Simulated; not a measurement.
# KF (Carobbiite): convergence and level of theory in optics

Settings are changed, step by step, from a base run on KF (Carobbiite).

Method: DFT, PBE, plane-wave PAW, default files, scalar-relativistic, independent-particle optical response without local fields.

## (1) Starting point

The structure is cubic, space group Fm-3m (No. 225). The conventional cell has a = 5.344 Å, b = 5.344 Å, c = 5.344 Å, α = 90.00°, β = 90.00°, γ = 90.00°. Nearest to K lie 6 F at 2.67 Å. Nearest to F lie 6 K at 2.67 Å. Farther neighbours and most contacts between anions are not listed.

Coordinates:

```cif
data_structure
_symmetry_space_group_name_H-M 'Fm-3m'
_symmetry_Int_Tables_number 225
_cell_length_a 5.3437
_cell_length_b 5.3437
_cell_length_c 5.3437
_cell_angle_alpha 90.000
_cell_angle_beta 90.000
_cell_angle_gamma 90.000
_cell_volume 152.59
loop_
_atom_site_label
_atom_site_type_symbol
_atom_site_symmetry_multiplicity
_atom_site_Wyckoff_symbol
_atom_site_fract_x
_atom_site_fract_y
_atom_site_fract_z
_atom_site_occupancy
K1 K 4 a 0.00000 0.00000 0.00000 1
F1 F 4 b 0.50000 0.00000 0.00000 1
```

## (2) Spectrum

The spectrum is a sum over vertical transitions between filled and empty bands at the fixed density, so many empty bands are needed.

input.yaml

```yaml
crystal:
  lattice:
    - [0.0, 2.67185, 2.67185]
    - [2.67185, 0.0, 2.67185]
    - [2.67185, 2.67185, 0.0]
  atoms:
    - { symbol: K, position: [0.0, 0.0, 0.0] }
    - { symbol: F, position: [0.5, 0.5, 0.5] }
kpoints:
  mp_grid: { grid: [7, 7, 7] }
scf:
  occupations: { method: fixed }
hamiltonian:
  xc: pbe
  pseudopotentials: { kind: paw }
output:
  optics:
    e_range: [0, 22]
    de: 0.05
    sigma: 0.1
    nscf_kmesh: { grid: [12, 12, 12] }
    bands: { spectra_wanted_up_to: 22 }
```

The run is started by

```sh
dft run input.yaml --threads 4 --pin off --max-ram 8192MiB --backend cpu --events-out ev --progress --plain --runs-dir out
```

Numbers of over 12 decimals in the logs are rounded to 6 here.

The program printed:

```text
[...]
Crystal: 2 atoms, lattice volume = 38.148 Å³
Basis set: ecut = 420 eV, 725 PW (Γ)
Bands: 12, of which v1, the nominal top of the filled ones, is band 8 counted from 1 (7 counted from 0)
[...]
Space group: Fm-3m (ITA 225), of the structure as read, at distance tolerance 3.4e-5 Å
k-points: 20 of 343
[...]
preconditioner: auto → none  [insulator: Δε(μ)=6.179 eV  Ē_g=17.603 eV  n_scr=14 (ndim 8)  ℏωp=22.5 eV  f_vac=0.122  ε∞_Penn≈2.6]
[...]
SCF 1 converged in 9 iterations: F = -2348.796072 eV  dr2 = 8.10e-12
[...]
SCF converged after 9 iterations
Free energy (F): -2348.796072 eV
[...]
Fermi energy:    1.461647 eV
[...]
(head of the table of spectra)
# eps_inf(xx yy zz) = 2.105126 2.105126 2.105126
# eps_inf_bands = all
# eps_inf_summed_bands(xx yy zz) = 2.058605 2.058605 2.058605
# eps_inf_completed(xx yy zz) = 2.105126 2.105126 2.105126
# k_sum = mesh_cells
# eps2_relative_error = 0.0016
# eps_inf_relative_error = 0.0045
# f_sum_n_eff(xx yy zz) = 9.301576 9.301576 9.301576 of n_electrons = 16.000000
# f_sum_n_eff_momentum_only(xx yy zz) = 9.354418 9.354418 9.354418
# n_bands = 27
# n_bands_set_by = photon_energy
# valid_up_to_ev = 31.577076
# evaluated_top_ev = 62.550000
# all_electron_strengths = true
# band_completion = completed
# lanczos_steps = 6
# wanted_up_to_ev = 22.000000
# change_inside_cells = 0.0001 (estimated)
```

It took 3.2 s on 4 threads of Arm Neoverse V2, shared host; peak memory 0.62 GiB; 11 s of CPU time.

This step gave:

```
electronic dielectric constant ε∞, mean over x, y and z (by symmetry where fewer were run) : 2.105
absorption onset, first axis (α over 10⁴ cm⁻¹, or the direct gap if that lies higher)      : 6.181 eV
main peak of Im epsilon, first axis                                                        : 21.28 eV
least direct gap on the mesh                                                               : 6.181 eV
bands summed                                                                               : 27
spectra valid up to                                                                        : 31.58 eV
program's estimate of the k-sum error in Im epsilon                                        : 0.16 %
electrons in the f-sum                                                                     : 9.302
```

The Im ε, any direction has structure finer than the step of the table below, so its rows give means over 0.5 eV, whole bins alone (the curve runs from 0 to 22 eV). Peaks (eV: height): 10.40: 2.06, 11.80: 1.67, 13.55: 1.42, 15.05: 1.10, 18.80: 3.30, 21.30: 4.74.

Table of Im ε, any direction by photon energy; means over each step:

photon energy (eV), Im ε, any direction and a bar:
```
      5.5       0.00 
      6.0       0.02 
      6.5       0.27 ###
      7.0       0.41 ####
      7.5       0.49 #####
      8.0       0.56 ######
      8.5       0.87 #########
      9.0       1.14 ###########
      9.5       1.38 ##############
     10.0       1.61 ################
     10.5       1.67 #################
     11.0       0.50 #####
     11.5       1.22 ############
     12.0       1.25 ############
     12.5       0.79 ########
     13.0       1.01 ##########
     13.5       1.20 ############
     14.0       0.74 #######
     14.5       0.24 ##
     15.0       0.73 #######
     15.5       0.57 ######
     16.0       0.76 #######
     16.5       0.44 ####
     17.0       0.41 ####
     17.5       0.47 #####
     18.0       1.13 ###########
     18.5       2.49 #########################
     19.0       2.63 ##########################
     19.5       2.14 #####################
     20.0       0.98 ##########
     20.5       0.91 #########
     21.0       2.81 ############################
     21.5       3.03 ##############################
```

## (3) Sum at the mesh points, 11×11×11

How good is the plain sum over mesh points?

Changes to input.yaml since step 2:

```diff
@@ -20,3 +20,4 @@
     sigma: 0.1
-    nscf_kmesh: { grid: [12, 12, 12] }
+    nscf_kmesh: { grid: [11, 11, 11] }
+    kdotp_interpolation: "off"
     bands: { spectra_wanted_up_to: 22 }
```

The program printed:

```text
[...]
Crystal: 2 atoms, lattice volume = 38.148 Å³
Basis set: ecut = 420 eV, 725 PW (Γ)
Bands: 12, of which v1, the nominal top of the filled ones, is band 8 counted from 1 (7 counted from 0)
[...]
k-points: 20 of 343
[...]
SCF 1 converged in 9 iterations: F = -2348.796072 eV  dr2 = 8.10e-12
[...]
SCF converged after 9 iterations
Free energy (F): -2348.796072 eV
[...]
Fermi energy:    1.461647 eV
[...]
(head of the table of spectra)
# eps_inf(xx yy zz) = 2.105209 2.105209 2.105209
# eps_inf_bands = all
# eps_inf_summed_bands(xx yy zz) = 2.058674 2.058674 2.058674
# eps_inf_completed(xx yy zz) = 2.105209 2.105209 2.105209
# k_sum = mesh_points (output.optics.kdotp_interpolation: off)
# eps_inf_relative_error = 0.0033
# f_sum_n_eff(xx yy zz) = 9.303025 9.303025 9.303025 of n_electrons = 16.000000
# f_sum_n_eff_momentum_only(xx yy zz) = 9.355463 9.355463 9.355463
# n_bands = 27
# n_bands_set_by = photon_energy
# valid_up_to_ev = 31.894368
# evaluated_top_ev = 61.900000
# all_electron_strengths = true
# band_completion = completed
# lanczos_steps = 6
# wanted_up_to_ev = 22.000000
```

Wall time 1.8 s (4 threads); peak memory 0.31 GiB.

This step gave:

* spectra valid up to: 31.89 eV
* electrons in the f-sum: 9.303

The sum runs over mesh points 0.19 Å⁻¹ apart with no interpolation, so peaks are partly noise of the mesh and static values carry its error.

The Im ε has structure finer than the step of the table below, so its rows give means over 0.5 eV, whole bins alone (the curve runs from 0 to 22 eV). Peaks (eV: height): base run 10.40: 2.06, 11.80: 1.67, 13.55: 1.42, 15.05: 1.10, 18.80: 3.30, 21.30: 4.74; sum at the mesh points, 11×11×11 10.00: 2.12, 10.45: 2.47, 11.80: 1.78, 13.40: 1.61, 18.80: 3.64, 21.30: 5.15, 21.85: 2.46.

The runs together. The Im ε by photon energy; means over each step:

```csv
photon energy (eV),base run,"sum at the mesh points, 11×11×11"
5.5,0,0
6.0,0.0183,0.0164
6.5,0.267,0.246
7.0,0.412,0.468
7.5,0.494,0.454
8.0,0.564,0.514
8.5,0.873,0.908
9.0,1.14,1.15
9.5,1.38,1.38
10.0,1.61,1.64
10.5,1.67,1.65
11.0,0.501,0.517
11.5,1.22,1.19
12.0,1.25,1.26
12.5,0.793,0.784
13.0,1.01,0.959
13.5,1.20,1.30
14.0,0.737,0.738
14.5,0.238,0.194
15.0,0.734,0.764
15.5,0.572,0.545
16.0,0.756,0.779
16.5,0.437,0.364
17.0,0.410,0.557
17.5,0.469,0.378
18.0,1.13,1.06
18.5,2.49,2.52
19.0,2.63,2.69
19.5,2.14,2.07
20.0,0.976,1.06
20.5,0.910,0.845
21.0,2.81,2.81
21.5,3.03,3.03
```

ε∞ stays at 2.11 and the least direct gap stays at 6.18 eV, in 54 % of the base run's time.

## (4) Norm-conserving files

The geometry of step 2 again, with the potentials and the cutoff changed.

Another family of potentials for the same physics.

This step: DFT, PBE, plane waves, norm-conserving files, scalar-relativistic, independent-particle optical response without local fields.

input.yaml, the sections that differ from step 3:

```yaml
hamiltonian:
  xc: pbe
  pseudopotentials: { kind: nc }
output:
  optics:
    e_range: [0, 22]
    de: 0.05
    sigma: 0.1
    nscf_kmesh: { grid: [12, 12, 12] }
    bands: { spectra_wanted_up_to: 22 }
# crystal, kpoints, scf: as in step 3
```

The cutoff isn't typed and follows the default for these files.

The program printed:

```text
[...]
Crystal: 2 atoms, lattice volume = 38.148 Å³
Basis set: ecut = 1320 eV, 4111 PW (Γ)
Bands: 12, of which v1, the nominal top of the filled ones, is band 8 counted from 1 (7 counted from 0)
[...]
k-points: 20 of 343
[...]
SCF 1 converged in 9 iterations: F = -1455.329383 eV  dr2 = 8.62e-9
[...]
SCF converged after 9 iterations
Free energy (F): -1455.329383 eV
[...]
Fermi energy:    1.549216 eV
[...]
(head of the table of spectra)
# eps_inf(xx yy zz) = 2.112517 2.112517 2.112517
# eps_inf_bands = all
# eps_inf_summed_bands(xx yy zz) = 2.071034 2.071034 2.071034
# eps_inf_completed(xx yy zz) = 2.112517 2.112517 2.112517
# k_sum = mesh_cells
# eps2_relative_error = 0.0017
# eps_inf_relative_error = 0.0048
# f_sum_n_eff(xx yy zz) = 9.536156 9.536156 9.536156 of n_electrons = 16.000000
# f_sum_n_eff_momentum_only(xx yy zz) = 13.697477 13.697477 13.697477
# n_bands = 28
# n_bands_set_by = photon_energy
# valid_up_to_ev = 31.915600
# evaluated_top_ev = 64.800000
# band_completion = completed
# lanczos_steps = 10
# wanted_up_to_ev = 22.000000
# change_inside_cells = 0.0001 (estimated)
```

Elapsed: 9.7 s, on 4 threads; peak memory 0.84 GiB.

Read-outs, printed or worked out from the files:

| Quantity | Value |
| --- | --- |
| electronic dielectric constant ε∞, mean over x, y and z (by symmetry where fewer were run) | 2.113 |
| absorption onset, first axis (α over 10⁴ cm⁻¹, or the direct gap if that lies higher) | 6.173 eV |
| least direct gap on the mesh | 6.173 eV |
| bands summed | 28 |
| spectra valid up to | 31.92 eV |
| program's estimate of the k-sum error in Im epsilon | 0.17 % |
| electrons in the f-sum | 9.536 |

The Im ε has structure finer than the step of the table below, so its rows give means over 1 eV, whole bins alone (the curve runs from 0 to 22 eV). Peaks (eV: height): base run 10.4: 2.06, 11.8: 1.67, 13.6: 1.42, 15.1: 1.10, 18.8: 3.30, 21.3: 4.74; norm-conserving files 10.4: 2.05, 11.8: 1.66, 13.6: 1.42, 15.0: 1.11, 18.8: 3.33, 21.3: 4.86.

The runs together. The Im ε by photon energy; means over each step:

```csv
photon energy (eV),base run,norm-conserving files
5,0,0
6,0.0623,0.0648
7,0.405,0.406
8,0.603,0.604
9,1.14,1.14
10,1.66,1.66
11,0.844,0.840
12,1.16,1.15
13,1.03,1.04
14,0.740,0.737
15,0.529,0.532
16,0.671,0.668
17,0.417,0.415
18,1.19,1.20
19,2.63,2.66
20,1.18,1.20
21,2.65,2.72
```

ε∞ stays at 2.11, the least direct gap hardly moves (6.181 to 6.173 eV) and the onset hardly moves (6.181 to 6.173 eV), at 3.0 times the base run's time.

## (5) All-electron LAPW

The same functional with all electrons and no frozen core.

This step: DFT, PBE, all-electron LAPW, scalar-relativistic, independent-particle optical response without local fields.

Changes to input.yaml since step 4:

```diff
@@ -14,3 +14,3 @@
   xc: pbe
-  pseudopotentials: { kind: nc }
+  pseudopotentials: { kind: all_electron, lapw: {} }
 output:
```

The program printed:

```text
[...]
Crystal: 2 atoms, lattice volume = 38.148 Å³
Basis set: ecut = 238.894040 eV, 331 PW (Γ), exchange–correlation at level 2
Bands: 16, of which v1, the nominal top of the filled ones, is band 12 counted from 1 (11 counted from 0)
[...]
k-points: 20 of 343
[...]
SCF 1 converged in 10 iterations: F = -19106.050002 eV  dr2 = 3.22e-14
[...]
SCF converged after 10 iterations
Free energy (F): -19106.050002 eV
[...]
Fermi energy:    1.814594 eV
[...]
(head of the table of spectra)
# eps_inf(xx yy zz) = 2.068379 2.068379 2.068379
# eps_inf_bands = summed_not_served
# eps_inf_summed_bands(xx yy zz) = 2.068379 2.068379 2.068379
# eps_inf_relative_error = 0.0021
# f_sum_n_eff(xx yy zz) = 10.904986 10.904986 10.904986 of n_electrons = 24.000000
# n_bands = 35
# n_bands_set_by = photon_energy
# valid_up_to_ev = 36.118852
# evaluated_top_ev = 386.150000
```

Elapsed: 4.4 s, on 4 threads; peak memory 0.32 GiB.

Read-outs, printed or worked out from the files:

| Quantity | Value |
| --- | --- |
| electronic dielectric constant ε∞, mean over x, y and z (by symmetry where fewer were run) | 2.068 |
| least direct gap on the mesh | 6.177 eV |
| bands summed | 35 |
| spectra valid up to | 36.12 eV |
| electrons in the f-sum | 10.90 |

The sum runs over mesh points 0.17 Å⁻¹ apart with no interpolation, so peaks are partly noise of the mesh and static values carry its error.

The Im ε has structure finer than the step of the table below, so its rows give means over 1 eV, whole bins alone (the curve runs from 0 to 22 eV). Peaks (eV: height): base run 10.4: 2.06, 11.8: 1.67, 13.6: 1.42, 15.1: 1.10, 18.8: 3.30, 21.3: 4.74; all-electron LAPW 9.9: 2.04, 10.3: 2.66, 11.8: 1.80, 13.2: 1.42, 15.0: 1.08, 18.8: 3.65, 21.3: 4.47.

The runs together. Table of Im ε by photon energy; means over each step:

```csv
photon energy (eV),base run,all-electron LAPW
5,0,0
6,0.0623,0.0765
7,0.405,0.394
8,0.603,0.597
9,1.14,1.16
10,1.66,1.67
11,0.844,0.830
12,1.16,1.15
13,1.03,1.04
14,0.740,0.728
15,0.529,0.555
16,0.671,0.661
17,0.417,0.410
18,1.19,1.19
19,2.63,2.63
20,1.18,1.19
21,2.65,2.64
```

ε∞ goes from 2.11 to 2.07 and the least direct gap stays at 6.18 eV, at 1.3 times the base run's time. This run lacks the estimate for the higher bands; the summed bands alone gave 2.06 in the other. Part of this change is the error of a sum at mesh points without interpolation, not the method.

## (6) The ladder

Times are for 4 threads of Arm Neoverse V2, shared host. The runs compared:

```csv
no.,run,"electronic dielectric constant ε∞, mean over x, y and z (by symmetry where fewer were run)",least direct gap on the mesh (eV),time,memory (GiB)
1,spectrum,2.105,6.181,3.2 s,0.62
2,"sum at the mesh points, 11×11×11 (k not converged)",2.105,6.181,1.8 s,0.31
3,norm-conserving files,2.113,6.173,9.7 s,0.84
4,all-electron LAPW (k not converged),2.068,6.177,4.4 s,0.32
```

## (7) Summary of results

| Property | Result |
| --- | --- |
| electronic dielectric constant ε∞, mean over x, y and z (by symmetry where fewer were run) (independent particles) | 2.11 |
| absorption onset, first axis (α over 10⁴ cm⁻¹, or the direct gap if that lies higher) | 6.18 eV |
| main peak of Im epsilon, first axis | 21.3 eV |

What this shows: ε∞ changes by under 1 % in “all-electron LAPW, against the summed bands alone”, “norm-conserving files” and “sum at the mesh points, 11×11×11”. Absorption passes 10⁴ cm⁻¹ from the direct gap on, 6.18 eV, in the ultraviolet, so the visible is passed. Across the runs of step 6 the electronic dielectric constant ε∞, mean over x, y and z (by symmetry where fewer were run) runs from 2.07 (all-electron LAPW (k not converged)) to 2.11 (norm-conserving files), while the wall time spans a factor of 5.5. Excitons and phonon-assisted transitions are missing, and so are local fields; PBE gaps are as a rule too small, which pulls the onset down and ε∞ up. In the base run ε includes the program's bounded estimate of what the bands above those summed add.

[Logs are printed without paths, hosts, clocks, repeated set-up lines and the standing remarks that a program may print on its own settings, such as how far it seeks lower states.]

[Hosts, paths, dates, database ids (printed as entryN), source tags and the programs' standing remarks are cut or masked in the printed files.]
